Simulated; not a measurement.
# What LaHg (Pm-3m) distorts into, part 2 of 3

Wanted: the energy along a soft mode of LaHg (Pm-3m) and the structure at the end.

DFT PBEsol, scalar-relativistic, plane waves, PAW; PAW set soft_1.

So far, highest frequency on the path or at a solved wavevector (cm⁻¹): step 2 (response at finite wavevector) 108. Also lowest frequency on the path (cm⁻¹): step 2 -25.1.

## (4) The mode frozen in, largest atomic shift 0.22 Å

The atoms are moved along the unstable eigenvector, the largest shift by 0.22 Å, with the cell fixed.

File input.yaml:

```yaml
crystal:
  lattice:
    - [-3.836386976, 0.0, 0.0]
    - [0.0, -3.836386976, -3.836386976]
    - [0.0, -3.836386976, 3.836386976]
  atoms:
    - { symbol: La, position: [0.5, -0.0296229363, 0.5] }
    - { symbol: La, position: [0.5, 0.5296229363, 0.0] }
    - { symbol: Hg, position: [0.0, 0.4594505213, 0.5] }
    - { symbol: Hg, position: [0.0, 0.0405494787, 0.0] }
kpoints:
  mp_grid: { grid: [12, 8, 8] }
hamiltonian:
  xc: pbesol
  pseudopotentials: { kind: paw, paw: { folder: soft_1 }, xc_functional: pbe }
scf:
  occupations: { method: methfessel_paxton, width: 0.2 }
output:
  forces: true
  stress: true
  eigenvalues: true
```

The run is started by

```
> dft run input.yaml --threads 4 --pin off --max-ram 10240MiB --backend cpu --events-out ev --progress --plain --runs-dir out
```

Numbers of over 12 decimals in the logs are rounded to 6 here.

Log:

```text
[...]
Crystal: 4 atoms, lattice volume = 112.927 Å³
Basis set: ecut = 420 eV, 2233 PW (Γ), exchange–correlation on 54×80×80 points (8 copies of the dense FFT grid, shifted against one another)
Bands: 38, of which v1, the nominal top of the filled ones, is band 31 counted from 1 (30 counted from 0)
Symmetry: 8 space group operations
[...]
k-points: 175 of 768
[...]
k-point 0: bands = [... 27 lower, 9.0018, 13.3903, 13.5690, 14.0689, 14.2126, 14.3048, 15.1953, 15.1967, ... 10 higher]
  k-point 1: bands = [... 27 lower, 9.0061, 13.2369, 13.5983, 13.9100, 14.0876, 14.6668, 15.0838, 15.1841, ... 10 higher]
  k-point 2: bands = [... 27 lower, 8.9638, 12.8658, 13.6547, 13.9183, 14.1410, 14.7240, 14.8059, 15.1217, ... 10 higher]
  k-point 174: bands = [... 27 lower, 8.9256, 13.6745, 13.6745, 13.9207, 13.9207, 14.6300, 14.6300, 15.2103, ... 10 higher]
[key lines of the parts left out:]
SCF converged after 10 iterations
Free energy (F): -39665.080869 eV
Fermi energy:    13.739144 eV
P = ⅓ Tr σ = -0.6506 GPa (-6.506 kbar)
```

Wall time 8.7 s (4 threads of AMD EPYC 9R14 (Zen 4), shared host); peak memory 0.94 GiB.

This step gave:

```
pressure                         : -0.6506 GPa
energy from the undistorted cell : -3.423 meV/atom
```

The energy, extrapolated to zero smearing, is -3.42 meV/atom against the undistorted cell.

The run ends at a pressure of -0.65 GPa, with forces up to 0.0036 eV/Å.

## (5) Energy along the mode, all amplitudes (two of the runs are shown above)

An imaginary frequency means negative curvature, so the energy should fall and then rise again as anharmonic terms take over.

Numbers from this step:

```yaml
depth_at_the_lowest_point_sampled: 3.423 meV/atom
largest_atomic_shift_at_that_point: 0.22 Å
```

The energy from the parent by largest atomic shift:

```
largest atomic shift (Å)  energy from the parent (meV/atom)
                   0.000                                  0
                   0.040                             -0.249
                   0.080                             -0.921
                   0.140                              -2.29
                   0.220                              -3.42
                   0.320                              0.071
                   0.450                               21.2
```

Displacement at unit largest shift by atom:

```
atom  x (Å)   y (Å)   z (Å)   size
 La1  0.000   0.517   0.517  0.731
 La2  0.000  -0.517  -0.517  0.731
 Hg3  0.000   0.707   0.707  1.000
 Hg4  0.000  -0.707  -0.707  1.000
```

The lowest of the steps tried is at 0.22 Å, 3.42 meV/atom below the parent; the bottom of the well need not coincide with a step.

## (6) Relaxation from the frozen mode

Starting from the lowest point found, all atoms and the cell are let go, so that strain and other modes of the same symmetry can join in.

Edit input.yaml of step 4 so:

```diff
@@ -21 +21,6 @@
   eigenvalues: true
+relax:
+  adjacent_minimum: "off"
+  f_tol: 0.002
+  max_steps: 120
+  cell: { stress_tol: 0.03 }
```

Log:

```text
[...]
Crystal: 4 atoms, lattice volume = 112.927 Å³
Basis set: ecut = 420 eV, 2233 PW (Γ), exchange–correlation on 54×80×80 points (8 copies of the dense FFT grid, shifted against one another)
Bands: 38, of which v1, the nominal top of the filled ones, is band 31 counted from 1 (30 counted from 0)
Symmetry: 8 space group operations
[...]
k-points: 175 of 768
[...]
SCF iter   1: F=—  HF=-39672.182329 eV  |F-HF|=—  |Δ(HF+E_count)|=         —  Δρ=1.24e-1  dr2=3.76e1  ethr=3.10e-3  ⟨swp⟩=4.7  Hψ=51038  notcnv=0
[...]
SCF iter  10: F=-39665.080869 eV  HF=-39665.080869 eV  |F-HF|=8.64e-9  |Δ(HF+E_count)|=   1.38e-8  S|Δr|=    0.00e0  Δρ=2.32e-6  dr2=1.12e-8  ethr=1.61e-10  ⟨swp⟩=10.5  Hψ=40953  notcnv=0
SCF 1 converged in 10 iterations: F = -39665.080869 eV  dr2 = 1.12e-8
[...]
relax step   1: F+E_penalty+E_count = -39665.08086916 eV  Δ(F+E_penalty+E_count) = +0.000e0 eV  max|allowed force component| = 2.523e-3 eV/Å  Δτ_max = 0.0000 Å  P = -0.651 GPa  Ω = 112.927 Å³  (10 SCF iters, dr2 threshold 1.00e-7 eV, accepted)
Crystal: 4 atoms, lattice volume = 111.050 Å³
Basis set: ecut = 420 eV, 2131 PW (Γ), exchange–correlation on 54×80×80 points (8 copies of the dense FFT grid, shifted against one another)
Bands: 45, of which v1, the nominal top of the filled ones, is band 31 counted from 1 (30 counted from 0)
[...]
iter 1 solved again at ethr=1.65e-5 eV; its pass at ethr=3.10e-3 eV (dr2=1.03e-2 eV) is discarded
[...]
SCF iter   6: F=-39665.090112 eV  HF=-39665.090112 eV  |F-HF|=2.14e-8  |Δ(HF+E_count)|=   8.53e-8  S|Δr|=    0.00e0  Δρ=4.24e-6  dr2=4.32e-8  ethr=6.45e-10  ⟨swp⟩=7.1  Hψ=35493  notcnv=0
SCF 2 converged in 6 iterations: F = -39665.090112 eV  dr2 = 4.32e-8
relax step   2: F+E_penalty+E_count = -39665.09011179 eV  Δ(F+E_penalty+E_count) = -9.243e-3 eV  max|allowed force component| = 2.998e-2 eV/Å  Δτ_max = 0.0015 Å  P = +0.269 GPa  Ω = 111.050 Å³  energy of the carried Pulay correction = +2.584e-4 eV  (6 SCF iters, dr2 threshold 4.00e-7 eV, accepted)
Crystal: 4 atoms, lattice volume = 110.761 Å³
Basis set: ecut = 420 eV, 2159 PW (Γ), exchange–correlation on 54×80×80 points (8 copies of the dense FFT grid, shifted against one another)
[...]
SCF iter   7: F=-39665.097292 eV  HF=-39665.097292 eV  |F-HF|=3.69e-9  |Δ(HF+E_count)|=   9.24e-8  S|Δr|=    0.00e0  Δρ=3.62e-6  dr2=1.54e-8  ethr=6.45e-10  ⟨swp⟩=7.1  Hψ=34849  notcnv=0
SCF 3 converged in 7 iterations: F = -39665.097292 eV  dr2 = 1.54e-8
relax step   3: F+E_penalty+E_count = -39665.09729152 eV  Δ(F+E_penalty+E_count) = -7.180e-3 eV  max|allowed force component| = 4.713e-2 eV/Å  Δτ_max = 0.0279 Å  P = +0.166 GPa  Ω = 110.761 Å³  energy of the carried Pulay correction = +2.987e-4 eV  (7 SCF iters, dr2 threshold 4.00e-7 eV, accepted)
[...]
relax step   4: F+E_penalty+E_count = -39665.07321080 eV  Δ(F+E_penalty+E_count) = +2.408e-2 eV  max|allowed force component| = 1.097e-1 eV/Å  Δτ_max = 0.1949 Å  P = -0.563 GPa  Ω = 108.360 Å³  energy of the carried Pulay correction = +6.366e-4 eV  (8 SCF iters, dr2 threshold 2.90e-7 eV, rejected (line search))
[...]
relax step   5: F+E_penalty+E_count = -39665.10422923 eV  Δ(F+E_penalty+E_count) = -6.938e-3 eV  max|allowed force component| = 1.987e-2 eV/Å  Δτ_max = 0.0553 Å  P = +0.226 GPa  Ω = 109.915 Å³  energy of the carried Pulay correction = +4.169e-4 eV  (11 SCF iters, accepted)
[...]
relax step   6: F+E_penalty+E_count = -39665.10687210 eV  Δ(F+E_penalty+E_count) = -2.643e-3 eV  max|allowed force component| = 7.125e-3 eV/Å  Δτ_max = 0.0285 Å  P = -0.035 GPa  Ω = 109.811 Å³  energy of the carried Pulay correction = +4.316e-4 eV  (6 SCF iters, dr2 threshold 4.00e-7 eV, accepted)
[...]
relax step   7: F+E_penalty+E_count = -39665.10696052 eV  Δ(F+E_penalty+E_count) = -8.842e-5 eV  max|allowed force component| = 1.429e-3 eV/Å  Δτ_max = 0.0049 Å  P = +0.013 GPa  Ω = 109.688 Å³  energy of the carried Pulay correction = +4.488e-4 eV  (6 SCF iters, dr2 threshold 7.94e-9 eV, accepted)
Basis set: ecut = 420 eV, 2151 PW (Γ), exchange–correlation on 50×80×72 points (8 copies of the dense FFT grid, shifted against one another)
[...]
SCF iter   6: F=-39665.106579 eV  HF=-39665.106579 eV  |F-HF|=1.46e-11  |Δ(HF+E_count)|=  1.46e-11  S|Δr|=    0.00e0  Δρ=2.92e-8  dr2=2.32e-12  ethr=1.00e-12  ⟨swp⟩=6.2  Hψ=35420  notcnv=0
SCF 8 converged in 6 iterations: F = -39665.106579 eV  dr2 = 2.32e-12
relax step   8: F+E_penalty+E_count = -39665.10657935 eV  Δ(F+E_penalty+E_count) = +3.812e-4 eV  max|allowed force component| = 1.406e-3 eV/Å  Δτ_max = 0.0000 Å  P = +0.012 GPa  Ω = 109.688 Å³  stress off target by 1.68e-2 GPa  SCF on the basis re-selected at this cell (its energy is not comparable with the rows above)  (6 SCF iters)
basis re-selected at this cell: Δ(F+E_penalty+E_count) = +3.812e-4 eV, ΔP = -0.001 GPa vs the last step (what re-selecting the basis moved, of the pressure what is left beyond the Pulay correction that the steps carried, after the strain that the cell walked since its last selection, with what the two solves' SCF thresholds leave and, on support functions, any second-order correction that the steps lacked; it is no measure of the basis error at this ecutwfc). The dense FFT grid was sized anew with the basis: this SCF ran on 25×40×36 points, the steps before it on 27×40×40, so part of this shift can come from that change (see relax.cell in the input reference). [rest of the remark cut]
SCF converged after 6 iterations
[...]
Free energy (F): -39665.106579 eV
[...]
Internal energy: -39665.103456 eV  (E = F + TS)
E sigma→0 (E₀):  -39665.105798 eV
Entropy (-TS):   -0.003123 eV (-0.781 meV/atom)
Fermi energy:    14.206391 eV
[...]
--- Forces (eV/Å), atoms counted from 1 ---
  atom   1  La     0.00000000     0.00140555     0.00140555
  atom   2  La     0.00000000    -0.00140555    -0.00140555
  atom   3  Hg     0.00000000     0.00024066     0.00024066
  atom   4  Hg     0.00000000    -0.00024066    -0.00024066
  max |Σ_I F_I| component: 0.00e0 eV/Å
--- Stress (GPa, compression-positive) ---
        0.016801       0.000000       0.000000
        0.000000       0.009751       0.003649
        0.000000       0.003649       0.009751
  P = ⅓ Tr σ = 0.0121 GPa (0.121 kbar)
--- Band table (eV; the first three rows and the last of 175) ---
  k-point 0: bands = [... 27 lower, 9.4181, 13.6242, 13.7708, 14.5091, 14.6059, 14.9733, 15.7405, 15.7670, ... 10 higher]
  k-point 1: bands = [... 27 lower, 9.4478, 13.4835, 13.8170, 14.4570, 14.5135, 15.1653, 15.6075, 15.6859, ... 10 higher]
  k-point 2: bands = [... 27 lower, 9.4607, 13.1754, 13.9201, 14.4580, 14.5389, 15.2301, 15.2306, 15.5877, ... 10 higher]
  k-point 174: bands = [... 27 lower, 9.4473, 13.9086, 13.9086, 14.3659, 14.3659, 15.3887, 15.3887, 15.7150, ... 10 higher]
--- Relaxed structure (7 steps of the walk, 6 accepted, 1 SCFs on fresh bases) ---
  F+E_penalty+E_count = -39665.10657935 eV   max|allowed force component| = 1.406e-3 eV/Å   (the final SCF, on the basis selected at the relaxed cell)
  cell:  # Å, volume = 109.6881 Å³
    - [-3.709795, 0, 0]
    - [0, -3.953338, -3.953338]
    - [0, -3.739520, 3.739520]
  atoms:
    - { symbol: La, position: [0.5, -0.045789, 0.5] }
    - { symbol: La, position: [0.5, 0.545789, 0.0] }
    - { symbol: Hg, position: [0, 0.437966, 0.500000] }
    - { symbol: Hg, position: [0, 0.062034, 0.0] }
```

It took 59 s on 4 threads; peak memory 1 GiB.

Relaxation path:

```
step  energy less that of the first step (eV)  largest force component (eV/Å)  pressure (GPa)  volume (Å³)
   1                                   0.0000                          0.0025           -0.65       112.93
   2                                  -0.0092                          0.0300            0.27       111.05
   3                                  -0.0164                          0.0471            0.17       110.76
   4                                   0.0077                          0.1097           -0.56       108.36
   5                                  -0.0234                          0.0199            0.23       109.92
   6                                  -0.0260                          0.0071           -0.03       109.81
   7                                  -0.0261                          0.0014            0.01       109.69
  8*                                  -0.0257                          0.0014            0.01       109.69
```

Relaxation steps marked * repeat the geometry before them on a plane-wave basis chosen anew for their cell, so energy and pressure can jump there. Relaxation step 4 was tried and not accepted.

Forces are held to the 8 operations that the run works with; a distortion that breaks them can't arise in this run.

```
     cell as run  before  after  change
           a (Å)   3.836  3.710  -3.3 %
           b (Å)   5.425  5.591  +3.0 %
           c (Å)   5.425  5.288  -2.5 %
volume (Å³/atom)   28.23  27.42  -2.9 %
```

The atoms that moved most (Å, as changes of fractional coordinates times the final cell):

```
atom     dx      dy      dz  length
 Hg3  0.000   0.085   0.085   0.120
 Hg4  0.000  -0.085  -0.085   0.120
 La2  0.000  -0.064  -0.064   0.090
 La1  0.000   0.064   0.064   0.090
```

Final coordinates:

```xyz
4
Lattice="-3.7098 0.0000 0.0000 0.0000 -3.9533 -3.9533 0.0000 -3.7395 3.7395" Properties=species:S:1:pos:R:3 pbc="T T T"
La   -1.8549   -1.6887    2.0508
La   -1.8549   -2.1577   -2.1577
Hg    0.0000   -3.6012    0.1383
Hg    0.0000   -0.2452   -0.2452
```

Numbers from this step:

- pressure: 0.01210 GPa
- volume per atom: 27.42 Å³

The distorted start has space group Pmma; the relaxation ends in Pmma.

## (7) The new phase in its own primitive cell

The relaxed structure is symmetrised, reduced to its primitive cell and relaxed tightly, as its phonons need.

input.yaml, the sections that differ from step 6:

```yaml
crystal:
  lattice:
    - [5.288479761, 0.0, 0.0]
    - [0.0, 3.70979518, 0.0]
    - [0.0, 0.0, 5.5908640354]
  atoms:
    - { symbol: La, position: [0.25, 0.5, 0.7042110536] }
    - { symbol: La, position: [0.75, 0.5, 0.2957889464] }
    - { symbol: Hg, position: [0.25, 0.0, 0.187966258] }
    - { symbol: Hg, position: [0.75, 0.0, 0.812033742] }
kpoints:
  mp_grid: { grid: [8, 12, 8] }
relax:
  adjacent_minimum: "off"
  f_tol: 0.001
  max_steps: 60
  cell: { stress_tol: 0.01 }
# hamiltonian, scf, output: as in step 6
```

Log:

```text
[...]
Crystal: 4 atoms, lattice volume = 109.688 Å³
Basis set: ecut = 420 eV, 2151 PW (Γ), exchange–correlation on 72×50×80 points (8 copies of the dense FFT grid, shifted against one another)
Bands: 38, of which v1, the nominal top of the filled ones, is band 31 counted from 1 (30 counted from 0)
Symmetry: 8 space group operations
[...]
k-points: 175 of 768
[...]
--- Relaxed structure (3 steps of the walk, 3 accepted, 1 SCFs on fresh bases) ---
[...]
cell:  # Å, volume = 109.7030 Å³
    - [5.288079, 0, 0]
    - [0, 3.710341, 0]
    - [0, 0, 5.591221]
  atoms:
    - { symbol: La, position: [0.25, 0.500000, 0.704087] }
    - { symbol: La, position: [0.75, 0.500000, 0.295913] }
    - { symbol: Hg, position: [0.25, 0, 0.187869] }
    - { symbol: Hg, position: [0.75, 0, 0.812131] }
[key lines of the parts left out:]
SCF converged after 5 iterations
Free energy (F): -39665.106582 eV
Fermi energy:    14.203938 eV
P = ⅓ Tr σ = -0.0029 GPa (-0.029 kbar)
```

It took 24 s on 4 threads; peak memory 0.89 GiB.

Little changed from the start: no atom moved by 0.005 Å and no cell edge by 0.1 %.

Numbers from this step:

```
pressure        : -0.002941 GPa
volume per atom : 27.43 Å³
```

The largest force component left is 0.42 meV/Å and the pressure is -0.003 GPa, within the tolerances set. The cell now holds 27.43 Å³/atom.

(Continued in part 3 of 3.)

[Logs are printed without paths, hosts, clocks, repeated set-up lines and the standing remarks that a program may print on its own settings, such as how far it seeks lower states.]

[Hosts, paths, dates, database ids (printed as entryN), source tags and the programs' standing remarks are cut or masked in the printed files.]
